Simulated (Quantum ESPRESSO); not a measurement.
# Strain and the band edges of LiC

Aim: how do the band edges of LiC move and split under small strains?

Calculated with Quantum ESPRESSO 7.5; DFT PBEsol, scalar-relativistic, plane waves, PseudoDojo stringent norm-conserving pseudopotentials.

## 1. The starting structure

It takes space group Immm (No. 71, orthorhombic). Conventional cell: a = 3.652 Å, b = 4.831 Å, c = 5.434 Å, α = 90.00°, β = 90.00°, γ = 90.00°. Nearest to Li lie 6 C at 2.21 to 2.40 Å. Nearest to C lie 1 C at 1.23 Å and 6 Li at 2.21 to 2.40 Å. Farther neighbours are not listed.

## 2. Ground state

The self-consistent density of the unstrained cell, on which its band runs build.

The input, scf.in:

```
 &control
    calculation='scf',
    prefix='x',
    outdir='./tmp',
    pseudo_dir='./pseudo',
    tprnfor=.true.,
    tstress=.true.,
 /
 &system
    ibrav=0,
    nat=4,
    ntyp=2,
    ecutwfc=96.0,
    occupations='fixed',
    nbnd=9,
 /
 &electrons
    conv_thr=1.0d-12,
    mixing_beta=0.7,
    electron_maxstep=100,
 /
ATOMIC_SPECIES
 Li      6.9400  Li.upf
 C      12.0110  C.upf
CELL_PARAMETERS angstrom
    -1.826000000    2.415600000    2.717200000
     1.826000000   -2.415600000    2.717200000
     1.826000000    2.415600000   -2.717200000
ATOMIC_POSITIONS crystal
 Li     0.736000000   0.236000000   0.500000000
 Li     0.264000000   0.764000000   0.500000000
 C      0.126900000   0.000000000   0.126900000
 C      0.873100000   0.000000000   0.873100000
K_POINTS automatic
 8 8 8 0 0 0
```

Started as:

```bash
> OMP_NUM_THREADS=1 mpirun -n 4 pw.x -nk 4 -in scf.in > scf.out
```

Log:

```text
Program PWSCF v.7.5

     This program is part of the open-source Quantum ESPRESSO suite
     for quantum simulation of materials; please cite
         "P. Giannozzi et al., J. Phys.:Condens. Matter 21 395502 (2009);
         "P. Giannozzi et al., J. Phys.:Condens. Matter 29 465901 (2017);
         "P. Giannozzi et al., J. Chem. Phys. 152 154105 (2020);
     in publications or presentations arising from this work. More details at

     Message from routine setup:
[...]
Total force =     0.161527     Total SCF correction =     0.000000

     Computing stress (Cartesian axis) and pressure

          total   stress  (Ry/bohr**3)                   (kbar)     P=       17.82
  -0.00014302   0.00000000   0.00000000          -21.04        0.00        0.00
   0.00000000   0.00067224   0.00000000            0.00       98.89        0.00
  -0.00000000   0.00000000  -0.00016588           -0.00        0.00      -24.40

     Writing all to output data dir ./tmp/x.save/ :
     XML data file, charge density, pseudopotentials, collected wavefunctions

   JOB DONE.
[key lines of the parts left out:]
!    total energy              =     -53.01243604 Ry
convergence has been achieved in  12 iterations
```

It took 20 s on 4 MPI ranks of Arm Neoverse V2, shared host; peak memory 0.1 GiB; 79 s of CPU time.

Numbers from this step:

```
free energy                  : -721.2709 eV
energy per atom              : -180.3177 eV
volume per atom              : 11.99 Å³
pressure                     : 1.782 GPa
gap on the ground-state mesh : 3.431 eV
```

At this level the gap is 3.43 eV on the k-mesh of the self-consistent run, which can miss the band edges.

## 3. Effective masses

Central differences along 13 directions give the curvature at each extremum. Two step lengths are used, which the caption names.

The input, bands.in:

```
 &control
  verbosity = 'high'
    calculation='bands',
    prefix='x',
    outdir='./tmp',
    pseudo_dir='./pseudo',
 /
 &system
  nbnd = 17
    ibrav=0,
    nat=4,
    ntyp=2,
    ecutwfc=96.0,
    occupations='fixed',
 /
 &electrons
  diago_full_acc = .true.
  diago_thr_init = 1.0d-9
    conv_thr=1.0d-12,
    mixing_beta=0.7,
    electron_maxstep=100,
 /
ATOMIC_SPECIES
 Li      6.9400  Li.upf
 C      12.0110  C.upf
CELL_PARAMETERS angstrom
    -1.826000000    2.415600000    2.717200000
     1.826000000   -2.415600000    2.717200000
     1.826000000    2.415600000   -2.717200000
ATOMIC_POSITIONS crystal
 Li     0.736000000   0.236000000   0.500000000
 Li     0.264000000   0.764000000   0.500000000
 C      0.126900000   0.000000000   0.126900000
 C      0.873100000   0.000000000   0.873100000
K_POINTS crystal
 265
   0.000000000  0.000000000  0.000000000 1
  -0.002324935  0.002324935  0.002324935 1
   0.003075637 -0.003075637  0.003075637 1
   0.003459646  0.003459646 -0.003459646 1
   0.000530827 -0.000530827  0.003818782 1
  -0.003818782  0.003818782 -0.000530827 1
   0.000802362  0.004090317 -0.000802362 1
  -0.004090317 -0.000802362  0.004090317 1
      [... 257 more points cut here ...]
```

Started as:

```bash
> OMP_NUM_THREADS=1 mpirun -n 4 pw.x -nk 4 -in bands.in > bands.out
```

Log:

```text
[banner, memory and clock lines left out]
Program PWSCF v.7.5

     Atomic positions and unit cell read from directory:
     ./tmp/x.save/

     Message from routine setup:
     using ibrav=0 with symmetry is DISCOURAGED, use correct ibrav instead

     G-vector sticks info

     bravais-lattice index     =            0
     lattice parameter (alat)  =       7.6883  a.u.
     unit-cell volume          =     323.5221 (a.u.)^3
     number of atoms/cell      =            4
     number of atomic types    =            2
     number of electrons       =        14.00
[...]
k = 0.0052-0.0000-0.0000 (  5101 PWs)   bands (ev):

   -41.8269 -41.7829 -11.4672  -1.2385  -1.0441   0.2696   0.4065   4.2607
[...]
17.4967

          k = 0.0000 0.0052 0.0000 (  5101 PWs)   bands (ev):

[...]
17.4960

          k = 0.0000 0.0000 0.0052 (  5103 PWs)   bands (ev):

[...]
17.4964

     [... levels at further points cut ...]
          k = 0.2636 0.4182-0.0299 (  5130 PWs)   bands (ev):

   -41.8179 -41.7900 -11.2491  -2.6808  -0.7572  -0.6548   0.7536   5.4847
     6.4882   9.6550  10.4710  12.0134  13.0397  14.1708  14.8473  16.7641
    17.8896

     XML data file, pseudopotentials, collected wavefunctions
```

Run time: 45 s. Hardware: 4 MPI ranks; peak memory 0.08 GiB.

Numbers from this step:

- gap: 3.431 eV
- least direct gap at the extrema: 3.695 eV

Principal masses from central differences at 0.008 and 0.03 1/Å; none where several bands meet, where no mass tensor could be fitted or where the gap at the point is too small for a parabola; 0.04 and 0.08 1/Å away from Γ, extrapolated to zero step, since the plane-wave count jumps with k. Band extrema:

```csv
band,point,k1,k2,k3,valleys in the zone,degeneracy,E - E_VBM (eV),direct gap there (eV),m1 (m_e),m2 (m_e),m3 (m_e),DOS mass of one valley (m_e),conductivity mass (m_e),non-parabolicity (1/eV)
conduction,Γ,0,0,0,1,1,3.431,3.854,0.473,0.491,1.3,0.67,0.609,-
conduction,T,0,0,-0.5,2,1,3.497,3.695,0.628,0.885,0.931,0.803,0.79,-
conduction,R,0,-0.5,0,2,1,3.677,4.495,0.452,1.43,1.65,1.02,0.853,-
valence,W,0.25,0.25,0.25,2,1,0,4.107,0.921,3.36,4.27,2.36,1.85,-
valence,"(0.16,-0.16,0.37)",0.1612,-0.1612,0.3709,4,1,-0.063,4.968,0.924,3.53,4.43,2.44,1.89,-
```

The refined gap is 3.431 eV, within a few meV of the value on the ground-state mesh.

## 4. Ground state of the strained cell: uniform, +1 %

Uniform scaling of the cell gives the volume potentials and the stiffness against it.

The cell differs from the one that the last finished run ended in (a 4.068 → 4.109 Å, b 4.068 → 4.109 Å, c 4.068 → 4.109 Å).

The input, relax.in:

```
 &control
    calculation='relax',
    prefix='x',
    outdir='./tmp',
    pseudo_dir='./pseudo',
    tprnfor=.true.,
    tstress=.true.,
    forc_conv_thr=1.5d-04,
    etot_conv_thr=1.0d-06,
    nstep=40,
 /
 &system
    ibrav=0,
    nat=4,
    ntyp=2,
    ecutwfc=96.0,
    occupations='fixed',
    nbnd=9,
 /
 &electrons
    conv_thr=1.0d-10,
    mixing_beta=0.7,
    electron_maxstep=100,
 /
 &ions
 /
ATOMIC_SPECIES
 Li      6.9400  Li.upf
 C      12.0110  C.upf
CELL_PARAMETERS angstrom
    -1.844260000    2.439756000    2.744372000
     1.844260000   -2.439756000    2.744372000
     1.844260000    2.439756000   -2.744372000
ATOMIC_POSITIONS crystal
 Li     0.736000000   0.236000000   0.500000000
 Li     0.264000000   0.764000000   0.500000000
 C      0.126900000   0.000000000   0.126900000
 C      0.873100000   0.000000000   0.873100000
K_POINTS automatic
 6 6 6 0 0 0
```

Started as:

```bash
> OMP_NUM_THREADS=1 mpirun -n 4 pw.x -nk 4 -in relax.in > relax.out
```

Log:

```text
[banner, memory and clock lines left out]
Program PWSCF v.7.5

     Message from routine setup:
     using ibrav=0 with symmetry is DISCOURAGED, use correct ibrav instead

     G-vector sticks info

     bravais-lattice index     =            0
     lattice parameter (alat)  =       7.7652  a.u.
     unit-cell volume          =     333.3252 (a.u.)^3
     number of atoms/cell      =            4
     number of atomic types    =            2
     number of electrons       =        14.00
[...]
bfgs converged in  10 scf cycles and   8 bfgs steps
     (criteria: energy <  1.0E-06 Ry, force <  1.5E-04 Ry/Bohr)

     End of BFGS Geometry Optimization

     Final energy             =     -53.0144550496 Ry

     File ./tmp/x.bfgs deleted, as requested
Begin final coordinates

ATOMIC_POSITIONS (crystal)
[...]
C                0.1292918302        0.0000000000        0.1292918302
C                0.8707081698        0.0000000000        0.8707081698
End final coordinates

     XML data file, charge density, pseudopotentials, collected wavefunctions
[key lines of the parts left out:]
!    total energy              =     -53.01445505 Ry
convergence has been achieved in   6 iterations
```

It took 75 s on 4 MPI ranks; peak memory 0.14 GiB.

The steps of the relaxation:

| step | energy less that of the first step (eV) | largest force (eV/Å) |
| --- | --- | --- |
| 1 | 0.0000 | 1.9213 |
| 2 | 0.0865 | 3.6722 |
| 3 | -0.0217 | 0.1527 |
| 4 | -0.0219 | 0.0347 |
| 5 | -0.0219 | 0.0297 |
| 6 | -0.0220 | 0.0377 |
| 7 | -0.0221 | 0.0392 |
| 8 | -0.0221 | 0.0252 |
| 9 | -0.0221 | 0.0075 |
| 10 | -0.0221 | 0.0007 |

The atoms that moved most (Å):

| atom | dx | dy | dz | length |
| --- | --- | --- | --- | --- |
| C3 | 0.000 | 0.012 | 0.000 | 0.012 |
| C4 | 0.000 | -0.012 | 0.000 | 0.012 |
| Li2 | 0.000 | 0.000 | -0.009 | 0.009 |
| Li1 | 0.000 | 0.000 | 0.009 | 0.009 |

The relaxation ends 5.5 meV an atom lower, with a largest force of 7.1e-4 eV/Å.

## 5. Strained cell: uniform, +1 %

The levels at the band extrema in this cell.

The input, bands.in:

```
 &control
  verbosity = 'high'
    calculation='bands',
    prefix='x',
    outdir='./tmp',
    pseudo_dir='./pseudo',
 /
 &system
  nbnd = 14
    ibrav=0,
    nat=4,
    ntyp=2,
    ecutwfc=96.0,
    occupations='fixed',
 /
 &electrons
  diago_full_acc = .true.
  diago_thr_init = 1.0d-9
    conv_thr=1.0d-10,
    mixing_beta=0.7,
    electron_maxstep=100,
 /
 ATOMIC_SPECIES
 Li      6.9400  Li.upf
 C      12.0110  C.upf
CELL_PARAMETERS angstrom
    -1.844260000    2.439756000    2.744372000
     1.844260000   -2.439756000    2.744372000
     1.844260000    2.439756000   -2.744372000
ATOMIC_POSITIONS crystal
 Li     0.737576483   0.237576483   0.500000000
 Li     0.262423517   0.762423517   0.500000000
 C      0.129291830   0.000000000   0.129291830
 C      0.870708170   0.000000000   0.870708170
K_POINTS crystal
 6
   0.000000000  0.000000000  0.000000000 1
   0.500000000  0.500000000  0.000000000 1
   0.000000000  0.000000000  0.500000000 1
   0.500000000  0.000000000  0.500000000 1
   0.000000000  0.500000000  0.000000000 1
   0.250000000  0.250000000  0.250000000 1
```

Started as:

```bash
> OMP_NUM_THREADS=1 mpirun -n 4 pw.x -nk 4 -in bands.in > bands.out
```

Log:

```text
[banner, memory and clock lines left out]
Program PWSCF v.7.5

     Atomic positions and unit cell read from directory:
     ./tmp/x.save/

     Message from routine setup:
     using ibrav=0 with symmetry is DISCOURAGED, use correct ibrav instead

     G-vector sticks info

     bravais-lattice index     =            0
     lattice parameter (alat)  =       7.7652  a.u.
     unit-cell volume          =     333.3252 (a.u.)^3
     number of atoms/cell      =            4
     number of atomic types    =            2
     number of electrons       =        14.00
[...]
k = 0.5570 0.4211 0.0000 (  5282 PWs)   bands (ev):

   -42.0313 -42.0069 -11.1115  -2.6497  -1.2488  -0.7358   0.5147   4.0698
     6.0502  10.6091  10.8062  11.6898  12.3427  13.1059

          k = 0.5570 0.8421 0.3743 (  5306 PWs)   bands (ev):

   -42.0246 -42.0136 -11.1153  -2.0275  -1.9939  -0.1985  -0.1329   4.2145
     7.8520   8.5782   9.1442  12.4224  13.3481  13.4596

     [... levels at further points cut ...]
          k = 0.5570 0.4211 0.3743 (  5300 PWs)   bands (ev):

   -42.0246 -42.0136 -11.1054  -2.5464  -1.4232  -1.0445   0.7018   4.6886
     6.4154   9.9090  11.0583  11.5061  11.6475  12.7940

     XML data file, pseudopotentials, collected wavefunctions
```

It took 2 s on 4 MPI ranks; peak memory 0.14 GiB.

From the highest filled level of the list; bands 1 to 7 are filled. Levels at the listed points:

```
  k1    k2    k3  band 5 (eV)  band 6 (eV)  band 7 (eV)  band 8 (eV)  band 9 (eV)  band 10 (eV)
   0     0     0       -1.835      -0.4496      -0.3278        3.272         6.37         7.307
 0.5   0.5     0       -1.951       -1.438      -0.1871        3.368        5.348         9.907
   0     0   0.5       -1.951       -1.438      -0.1871        3.368        5.348         9.907
 0.5     0   0.5       -2.696      -0.9003      -0.8347        3.513         7.15         7.876
   0   0.5     0       -2.696      -0.9003      -0.8347        3.513         7.15         7.876
0.25  0.25  0.25       -2.125       -1.746            0        3.987        5.714         9.207
```

## 6. Ground state of the strained cell: uniform, -1 %

The opposite sign, so that central differences cancel the even orders.

The cell differs from the one that the last finished run ended in (a 4.109 → 4.028 Å, b 4.109 → 4.028 Å, c 4.109 → 4.028 Å).

Edit relax.in of step 4 so:

```diff
@@ -30,5 +30,5 @@
 CELL_PARAMETERS angstrom
-    -1.844260000    2.439756000    2.744372000
-     1.844260000   -2.439756000    2.744372000
-     1.844260000    2.439756000   -2.744372000
+    -1.807740000    2.391444000    2.690028000
+     1.807740000   -2.391444000    2.690028000
+     1.807740000    2.391444000   -2.690028000
 ATOMIC_POSITIONS crystal
```

Started as:

```bash
> OMP_NUM_THREADS=1 mpirun -n 4 pw.x -nk 4 -in relax.in > relax.out
```

Log:

```text
[banner, memory and clock lines left out]
Program PWSCF v.7.5

     Message from routine setup:
     using ibrav=0 with symmetry is DISCOURAGED, use correct ibrav instead

     G-vector sticks info

     bravais-lattice index     =            0
     lattice parameter (alat)  =       7.6114  a.u.
     unit-cell volume          =     313.9132 (a.u.)^3
     number of atoms/cell      =            4
     number of atomic types    =            2
     number of electrons       =        14.00
[...]
bfgs converged in  10 scf cycles and   8 bfgs steps
     (criteria: energy <  1.0E-06 Ry, force <  1.5E-04 Ry/Bohr)

     End of BFGS Geometry Optimization

     Final energy             =     -53.0168390330 Ry

     File ./tmp/x.bfgs deleted, as requested
Begin final coordinates

ATOMIC_POSITIONS (crystal)
[...]
C                0.1316128365        0.0000000000        0.1316128365
C                0.8683871635        0.0000000000        0.8683871635
End final coordinates

     XML data file, charge density, pseudopotentials, collected wavefunctions
[key lines of the parts left out:]
!    total energy              =     -53.01683903 Ry
convergence has been achieved in   6 iterations
```

The job ended after 60 s (4 MPI ranks; peak memory 0.14 GiB; 4 min of CPU time).

Step by step:

| step | energy less that of the first step (eV) | largest force (eV/Å) |
| --- | --- | --- |
| 1 | 0.0000 | 4.0244 |
| 2 | 0.3712 | 6.7383 |
| 3 | -0.0836 | 0.6455 |
| 4 | -0.0865 | 0.0822 |
| 5 | -0.0868 | 0.0573 |
| 6 | -0.0871 | 0.0954 |
| 7 | -0.0873 | 0.0936 |
| 8 | -0.0874 | 0.0347 |
| 9 | -0.0874 | 0.0078 |
| 10 | -0.0874 | 0.0001 |

The atoms that moved most (Å):

| atom | dx | dy | dz | length |
| --- | --- | --- | --- | --- |
| C3 | 0.000 | 0.023 | 0.000 | 0.023 |
| C4 | 0.000 | -0.023 | 0.000 | 0.023 |
| Li1 | 0.000 | 0.000 | 0.015 | 0.015 |
| Li2 | 0.000 | 0.000 | -0.015 | 0.015 |

The relaxed structure:

```xyz
4
Lattice="-1.8077 2.3914 2.6900 1.8077 -2.3914 2.6900 1.8077 2.3914 -2.6900" Properties=species:S:1:pos:R:3 pbc="T T T"
Li    0.0000    2.3914    1.2842
Li    1.8077    0.0000    1.4058
C     0.0000    0.6295    0.0000
C     0.0000    4.1534    0.0000
```

The relaxation ends 22 meV an atom lower, with a largest force of 1.1e-4 eV/Å.

## 7. Strained cell: uniform, -1 %

Edit bands.in of step 5 so:

```diff
@@ -26,10 +26,10 @@
 CELL_PARAMETERS angstrom
-    -1.844260000    2.439756000    2.744372000
-     1.844260000   -2.439756000    2.744372000
-     1.844260000    2.439756000   -2.744372000
+    -1.807740000    2.391444000    2.690028000
+     1.807740000   -2.391444000    2.690028000
+     1.807740000    2.391444000   -2.690028000
 ATOMIC_POSITIONS crystal
- Li     0.737576483   0.237576483   0.500000000
- Li     0.262423517   0.762423517   0.500000000
- C      0.129291830   0.000000000   0.129291830
- C      0.870708170   0.000000000   0.870708170
+ Li     0.738704266   0.238704266   0.500000000
+ Li     0.261295734   0.761295734   0.500000000
+ C      0.131612836   0.000000000   0.131612836
+ C      0.868387164   0.000000000   0.868387164
 K_POINTS crystal
```

Started as:

```bash
> OMP_NUM_THREADS=1 mpirun -n 4 pw.x -nk 4 -in bands.in > bands.out
```

Log:

```text
[banner, memory and clock lines left out]
Program PWSCF v.7.5

     Atomic positions and unit cell read from directory:
     ./tmp/x.save/

     Message from routine setup:
     using ibrav=0 with symmetry is DISCOURAGED, use correct ibrav instead

     G-vector sticks info

     bravais-lattice index     =            0
     lattice parameter (alat)  =       7.6114  a.u.
     unit-cell volume          =     313.9132 (a.u.)^3
     number of atoms/cell      =            4
     number of atomic types    =            2
     number of electrons       =        14.00
[...]
k = 0.5570 0.4211 0.0000 (  4994 PWs)   bands (ev):

   -41.5184 -41.4886 -10.8482  -2.3843  -1.0112  -0.4874   0.8355   4.3589
     6.4250  11.2399  11.5589  12.4433  13.3303  13.9132

          k = 0.5570 0.8421 0.3743 (  4980 PWs)   bands (ev):

   -41.5096 -41.4976 -10.8512  -1.8230  -1.7003   0.1044   0.1539   4.4537
     8.2806   9.1788   9.7108  13.4189  14.1345  14.3458

     [... levels at further points cut ...]
          k = 0.5570 0.4211 0.3743 (  4972 PWs)   bands (ev):

   -41.5095 -41.4975 -10.8405  -2.2682  -1.2019  -0.8379   1.0523   5.0211
     6.8056  10.5223  11.8526  12.1780  12.4262  13.6674

     XML data file, pseudopotentials, collected wavefunctions
```

Run time: 1.9 s. Hardware: 4 MPI ranks; peak memory 0.14 GiB.

From the highest filled level of the list; bands 1 to 7 are filled. Levels at the listed points:

```
  k1    k2    k3  band 5 (eV)  band 6 (eV)  band 7 (eV)  band 8 (eV)  band 9 (eV)  band 10 (eV)
   0     0     0       -1.932      -0.4517      -0.3287        3.161        6.396         7.566
 0.5   0.5     0       -2.063        -1.54      -0.2168        3.307        5.373         10.19
   0     0   0.5       -2.063        -1.54      -0.2168        3.307        5.373         10.19
 0.5     0   0.5       -2.753      -0.9479      -0.8984        3.401        7.228         8.127
   0   0.5     0       -2.753      -0.9479      -0.8984        3.401        7.228         8.127
0.25  0.25  0.25       -2.254        -1.89            0        3.969        5.753          9.47
```

(Part 1 of 3 ends here.)

[Launcher and loader lines and one remark on files are left out of these logs.]

[Logs are printed without paths, hosts, clocks, repeated set-up lines and the standing remarks that a program may print on its own settings, such as how far it seeks lower states.]

[Hosts, paths, dates, database ids (printed as entryN), source tags and the programs' standing remarks are cut or masked in the printed files.]
